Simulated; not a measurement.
**Cs2SnI6 (Fm-3m): the PBE gap against the k mesh of the density**

Aim: see how gap, energy and time of Cs2SnI6 (Fm-3m) follow the k mesh of the density.

Calculated with an electronic-structure code; DFT, PBE, plane waves, PAW.

## Step 1: Set-up

The structure is cubic, space group Fm-3m (No. 225). Conventional cell: a = 11.628 Å, b = 11.628 Å, c = 11.628 Å, α = 90.00°, β = 90.00°, γ = 90.00°. Nearest to Cs lie 12 I at 4.11 Å. Sn has 6 I at 2.85 Å nearest. Nearest to I lie 1 Sn at 2.85 Å and 4 Cs at 4.11 Å. Farther neighbours and most contacts between anions are not listed.

The cell and positions come from the Crystallography Open Database and are kept as given unless a step says otherwise. Spin-orbit coupling is left out unless a step names it. The default PAW set here is soft_2. Its files were made with PBE.

## Step 2: k mesh of the density: 2×2×2

File input.yaml:

```yaml
crystal:
  lattice:
    - [0.0, 5.8138, 5.8138]
    - [5.8138, 0.0, 5.8138]
    - [5.8138, 5.8138, 0.0]
  atoms:
    - { symbol: Cs, position: [0.25, 0.25, 0.25] }
    - { symbol: Cs, position: [0.75, 0.75, 0.75] }
    - { symbol: Sn, position: [0.0, 0.0, 0.0] }
    - { symbol: I, position: [0.75464, 0.24536, 0.24536] }
    - { symbol: I, position: [0.24536, 0.75464, 0.24536] }
    - { symbol: I, position: [0.24536, 0.75464, 0.75464] }
    - { symbol: I, position: [0.75464, 0.24536, 0.75464] }
    - { symbol: I, position: [0.24536, 0.24536, 0.75464] }
    - { symbol: I, position: [0.75464, 0.75464, 0.24536] }
kpoints:
  mp_grid: { grid: [2, 2, 2] }
  band_path:
    path:
      - [0.0, 0.0, 0.0]
      - [0.5, 0.0, 0.5]
      - [0.625, 0.25, 0.625]
      - [0.375, 0.375, 0.75]
      - [0.5, 0.5, 0.5]
      - [0.5, 0.25, 0.75]
    npoints: 1
hamiltonian:
  xc: pbe
scf:
  occupations: { method: fixed }
  n_extra_bands: 7
output:
  eigenvalues: true
  write_density: true
  write_potential: true
  elf: true
  volumetric_format: npy
```

Started as:

```sh
$ dft run input.yaml --threads 3 --pin off --max-ram 92160MiB --backend cuda --events-out ev --progress --plain --runs-dir out --devices 1 --max-vram 13GiB
```

Numbers of over 12 decimals in the logs are rounded to 6 here.

Output:

```text
scf.n_extra_bands = 7 over 67 filled bands (N_el = 134.0): the run solves 74 bands
GPUs: using 1 of 1 available (devices: 1).
Engine: dft, x86_64-unknown-linux-gnu
Pseudopotentials: kind: paw
Pseudopotential: Cs, paw, valence charge 9, recommended cutoff 420 eV (normal), Cs.paw
Pseudopotential: Sn, paw, valence charge 14, recommended cutoff 420 eV (normal), Sn.paw
Pseudopotential: I, paw, valence charge 17, recommended cutoff 420 eV (normal), I.paw
Functional definition: PBE
  parameter kappa = 0.804
  parameter beta = 0.066725
  exchange = pbe_x(kappa = kappa, mu = beta*pi^2/3)
  correlation = pbe_c(beta = beta)
device memory: the entry about to start is reckoned to put 6.2 GiB on a device that reports 37.7 GiB free (of which the cap on the GPU budget leaves the run 13.0 GiB)
GPU FFT provider: cuFFT
GPU libraries: cuBLAS 13.8.2, cuFFT 12.4.0, cuSOLVER 12.3.4
Crystal: 9 atoms, lattice volume = 393.016 Å³
Basis set: ecut = 420 eV, 7727 PW (Γ)
Bands: 74, of which v1, the nominal top of the filled ones, is band 67 counted from 1 (66 counted from 0)
Symmetry: 48 space group operations
Space group: Fm-3m (ITA 225), of the structure as read, at distance tolerance 7.3e-5 Å
k-points: 3 of 8
Non-local potential: Cs, projectors of the file, l = 0: 3, l = 1: 2, l = 2: 2, l = 3: 2
Non-local potential: Sn, projectors of the file, l = 0: 2, l = 1: 2, l = 2: 2, l = 3: 2
Non-local potential: I, projectors of the file, l = 0: 2, l = 1: 2, l = 2: 2, l = 3: 2
PAW form: soft (Blöchl's): semilocal exchange-correlation on the pseudo side does not see the compensation charge
PAW one-centre angular grid: Cs, 194 points (default); XC on 64 Gauss nodes
PAW one-centre angular grid: Sn, 590 points (default); XC on 64 Gauss nodes
PAW one-centre angular grid: I, 590 points (default); XC on 64 Gauss nodes
Initial density: superposition of atomic densities (neutral atoms: chi_scale 0, normalization atom), corrected by the library's trained network
Initial wavefunctions: pseudopotential atomic-orbital guess
GPU buffer pool allocated for 216000 grid points (all kernels)
GPU transforms: local potential and band sums: pruned to the plane-wave sphere, on 54×60×60
Functional: x = pbe(κ = 0.804, μ = 0.219515), c = pbe(β = 0.066725)
SCF iter   1: F=—  HF=-62451.183247 eV  |F-HF|=—  |Δ(HF+E_count)|=         —  Δρ=1.02e-3  dr2=7.19e-3  ethr=1.77e-3  ⟨swp⟩=6.0  Hψ=785  notcnv=0  defer=11
preconditioner: auto → Resta (q_TF=auto, 2.280 Å⁻¹)  ε∞=3.5  [insulator: Δε(μ)=0.173 eV  Ē_g=9.222 eV  n_scr=64 (ndim 8)  ℏωp=14.5 eV  f_vac=0.063  ε∞_Penn≈3.5]
SCF iter   2: F=—  HF=-62451.183026 eV  |F-HF|=—  |Δ(HF+E_count)|=   2.21e-4  Δρ=5.33e-4  dr2=2.26e-3  ethr=5.36e-6  ⟨swp⟩=3.0  Hψ=514  notcnv=0  defer=13
SCF iter   3: F=—  HF=-62451.183188 eV  |F-HF|=—  |Δ(HF+E_count)|=   1.62e-4  Δρ=2.70e-4  dr2=6.65e-4  ethr=1.68e-6  ⟨swp⟩=2.0  Hψ=267  notcnv=0  defer=12
SCF iter   4: F=—  HF=-62451.183575 eV  |F-HF|=—  |Δ(HF+E_count)|=   3.87e-4  Δρ=9.99e-5  dr2=5.81e-5  ethr=4.96e-7  ⟨swp⟩=3.0  Hψ=436  notcnv=0  defer=12
SCF iter   5: F=—  HF=-62451.183869 eV  |F-HF|=—  |Δ(HF+E_count)|=   2.94e-4  Δρ=2.75e-5  dr2=5.92e-6  ethr=4.34e-8  ⟨swp⟩=2.0  Hψ=420  notcnv=0  defer=11
SCF iter   6: F=—  HF=-62451.183874 eV  |F-HF|=—  |Δ(HF+E_count)|=   4.70e-6  Δρ=9.02e-6  dr2=9.67e-7  ethr=4.42e-9  ⟨swp⟩=3.0  Hψ=510  notcnv=0  defer=11
SCF iter   7: F=-62451.183875 eV  HF=-62451.183875 eV  |F-HF|=2.78e-8  |Δ(HF+E_count)|=   8.01e-7  Δρ=4.22e-6  dr2=6.39e-8  ethr=7.46e-11  ⟨swp⟩=13.0  Hψ=1271  notcnv=0
SCF 1 converged in 7 iterations: F = -62451.183875 eV  dr2 = 6.39e-8
[...]
device memory: the entry about to start is reckoned to put 4.1 GiB on a device that reports 37.7 GiB free (of which the cap on the GPU budget leaves the run 13.0 GiB)
NSCF: frozen V_eff on 6 k-points
SCF converged after 7 iterations
Free energy (F): -62451.183875 eV
Harris-Foulkes:  -62451.183875 eV  (|F-HF|=2.78e-8)
Internal energy: -62451.183875 eV  (E = F + TS)
E sigma→0 (E₀):  -62451.183875 eV
Fermi energy:    4.690666 eV
--- Per-component energies (eV) ---
  E_band       = -2579.648567
  E_kinetic    = 1607.200996
  E_local      = -15393.342743  (includes V_loc(G=0)·N_el)
  E_nonlocal   = -515.021522
  E_hartree    = 7872.834218
  E_xc         = -1498.969575
  E_vxc        = -1120.067901  (∫ρ·V_xc dr)
  E_paw        = -43172.479401  (= ΣΔE_a)
  E_vpaw       = -2904.108581  (= ΣTr[D̂ρ^β])
  E_aug_tail   = -0.000127  (compensation charges beyond the density's cutoff)
  E_ewald      = -11351.405722
  E_smearing   = -0.000000  (= −TS)
  E_closure    = -0.000000  (closes the sum)
  Σ components = -62451.183875   (vs F -62451.183875, Δ=0.00e0)
--- Band table (eV) ---
  k-point 0: bands = [... 63 lower, 4.2137, 4.6907, 4.6907, 4.6907, 4.8331, 8.7208, 8.7208, 8.7208, ... 3 higher]
  k-point 1: bands = [... 63 lower, 4.2234, 4.3105, 4.4010, 4.4010, 5.8138, 8.1724, 9.8308, 9.8308, ... 3 higher]
  k-point 2: bands = [... 63 lower, 3.9765, 3.9765, 4.0498, 4.6623, 6.1632, 9.2347, 9.2347, 9.4026, ... 3 higher]
```

Wall time 5.8 s (1 × NVIDIA H100 80GB HBM3 (shared by 6 runs) with 3 threads of AMD EPYC 7R13 (Zen 3), shared host); peak memory 1 GiB; 5 s of CPU time.

This step gave:

```
gap                  : 0.1424 eV
valence top at       : Γ
conduction bottom at : Γ
least direct gap     : 0.1424 eV
```

The gap is direct, at Γ.

## Step 3: k mesh of the density: 4×4×4 (the default)

input.yaml, the sections that differ from step 2:

```yaml
kpoints:
  mp_grid: { grid: [4, 4, 4] }
  band_path:
    path:
      - [[0.0, 0.0, 0.0], [0.5, 0.0, 0.5], [0.625, 0.25, 0.625]]
      - [[0.375, 0.375, 0.75], [0.0, 0.0, 0.0], [0.5, 0.5, 0.5], [0.5, 0.25, 0.75], [0.5, 0.0, 0.5]]
    npoints: 10
scf:
  occupations: { method: fermi_dirac, width: 0.02 }
  n_extra_bands: 7
# crystal, hamiltonian, output: as in step 2
```

Output:

```text
[...]
GPUs: using 1 of 1 available (devices: 1).
[...]
GPU FFT provider: cuFFT
GPU libraries: cuBLAS 13.8.2, cuFFT 12.4.0, cuSOLVER 12.3.4
Crystal: 9 atoms, lattice volume = 393.016 Å³
Basis set: ecut = 420 eV, 7727 PW (Γ)
Bands: 74, of which v1, the nominal top of the filled ones, is band 67 counted from 1 (66 counted from 0)
Symmetry: 48 space group operations
[...]
k-points: 8 of 64
[...]
--- Band table (eV; the first three rows and the last of 8) ---
  k-point 0: bands = [... 63 lower, 4.1986, 4.6724, 4.6724, 4.6724, 4.8310, 8.7186, 8.7186, 8.7186, ... 3 higher]
  k-point 1: bands = [... 63 lower, 4.2209, 4.4866, 4.4866, 4.5321, 5.3802, 8.4859, 9.2684, 9.2684, ... 3 higher]
  k-point 2: bands = [... 63 lower, 4.2072, 4.2931, 4.3853, 4.3853, 5.8103, 8.1722, 9.8299, 9.8299, ... 3 higher]
  k-point 7: bands = [... 63 lower, 3.9234, 4.0511, 4.2835, 4.2835, 6.1587, 9.1994, 9.3965, 9.3965, ... 3 higher]
[key lines of the parts left out:]
SCF converged after 7 iterations
Free energy (F): -62451.364424 eV
Fermi energy:    4.771131 eV
```

Elapsed: 7.7 s, on 1 × NVIDIA H100 80GB HBM3 (shared by 6 runs) with 3 threads; peak memory 1.1 GiB; 9.6 s of CPU time.

This step gave:

* gap: 0.1587 eV
* valence top at: Γ
* conduction bottom at: Γ
* least direct gap: 0.1587 eV

The gap is 0.159 eV, +0.016 eV from the run before at this level.

## Step 4: k mesh of the density: 6×6×6

input.yaml, the sections that differ from step 3:

```yaml
kpoints:
  mp_grid: { grid: [6, 6, 6] }
  band_path:
    path:
      - [0.0, 0.0, 0.0]
      - [0.5, 0.0, 0.5]
      - [0.625, 0.25, 0.625]
      - [0.375, 0.375, 0.75]
      - [0.5, 0.5, 0.5]
      - [0.5, 0.25, 0.75]
    npoints: 1
scf:
  occupations: { method: fixed }
  n_extra_bands: 7
# crystal, hamiltonian, output: as in step 3
```

Output:

```text
[...]
GPUs: using 1 of 1 available (devices: 1).
[...]
GPU FFT provider: cuFFT
GPU libraries: cuBLAS 13.8.2, cuFFT 12.4.0, cuSOLVER 12.3.4
Crystal: 9 atoms, lattice volume = 393.016 Å³
Basis set: ecut = 420 eV, 7727 PW (Γ)
Bands: 74, of which v1, the nominal top of the filled ones, is band 67 counted from 1 (66 counted from 0)
Symmetry: 48 space group operations
[...]
k-points: 16 of 216
[...]
--- Band table (eV; the first three rows and the last of 16) ---
  k-point 0: bands = [... 63 lower, 4.1984, 4.6721, 4.6721, 4.6721, 4.8310, 8.7186, 8.7186, 8.7186, ... 3 higher]
  k-point 1: bands = [... 63 lower, 4.2202, 4.5649, 4.5649, 4.6064, 5.1465, 8.6115, 8.9957, 8.9957, ... 3 higher]
  k-point 2: bands = [... 63 lower, 4.2153, 4.4285, 4.4285, 4.4405, 5.5950, 8.3404, 9.5417, 9.5417, ... 3 higher]
  k-point 15: bands = [... 63 lower, 3.9303, 4.0494, 4.0542, 4.4737, 6.1588, 9.2073, 9.3269, 9.4258, ... 3 higher]
[key lines of the parts left out:]
SCF converged after 7 iterations
Free energy (F): -62451.366318 eV
Fermi energy:    4.672111 eV
```

Elapsed: 7.9 s, on 1 × NVIDIA H100 80GB HBM3 (shared by 6 runs) with 3 threads; peak memory 1.2 GiB; 10 s of CPU time.

This step gave:

```yaml
gap: 0.1589 eV
valence_top_at: Γ
conduction_bottom_at: Γ
least_direct_gap: 0.1589 eV
```

The gap is 0.159 eV, as in the run before at this level.

## Step 5: The series

Differences are against the last row; a negative gap means that bands overlap, and a run with a band path holds that path's time. Times are wall times on 1 × NVIDIA H100 80GB HBM3 (shared by 6 runs) with 3 threads of AMD EPYC 7R13 (Zen 3), shared host, good to a factor of about two.

| k mesh of the density | gap (eV) | direct gap (eV) | gap error (eV) | energy error (meV/atom) | irreducible k | time |
| --- | --- | --- | --- | --- | --- | --- |
| 2×2×2 | 0.142 | 0.142 | −0.017 | +20.3 | 3 | 5.8 s |
| 4×4×4 | 0.159 | 0.159 | −0.0003 | +0.2 | 8 | 7.7 s |
| 6×6×6 | 0.159 | 0.159 | +0.000 | +0.0 | 16 | 7.9 s |

## Step 6: Outcome

| Item | Value |
| --- | --- |
| 2×2×2 | 0.142 eV |
| 4×4×4 | 0.159 eV |
| 6×6×6 | 0.159 eV |

The gap holds to 0.02 eV from 2×2×2 on, the cheapest setting tried. At 2×2×2 the gap is off by −0.017 eV and the energy by +20 meV/atom. The gap is read over the mesh and added points near the edges, so meshes differ mainly through the density and, for a hybrid, the exchange operator.

[Paths, hosts, dates, memory and timing lines, banners, echoed tables and standing remarks are left out of the program output.]

[Logs are printed without paths, hosts, clocks, repeated set-up lines and the standing remarks that a program may print on its own settings, such as how far it seeks lower states.]

[Runs of the session that timed out or met a known fault of the program may be left out.]

[Cells called generated may have been cut or substituted from an entry of the Crystallography Open Database or the Materials Project.]

[Hosts, paths, dates, database ids (printed as entryN), source tags and the programs' standing remarks are cut or masked in the printed files.]
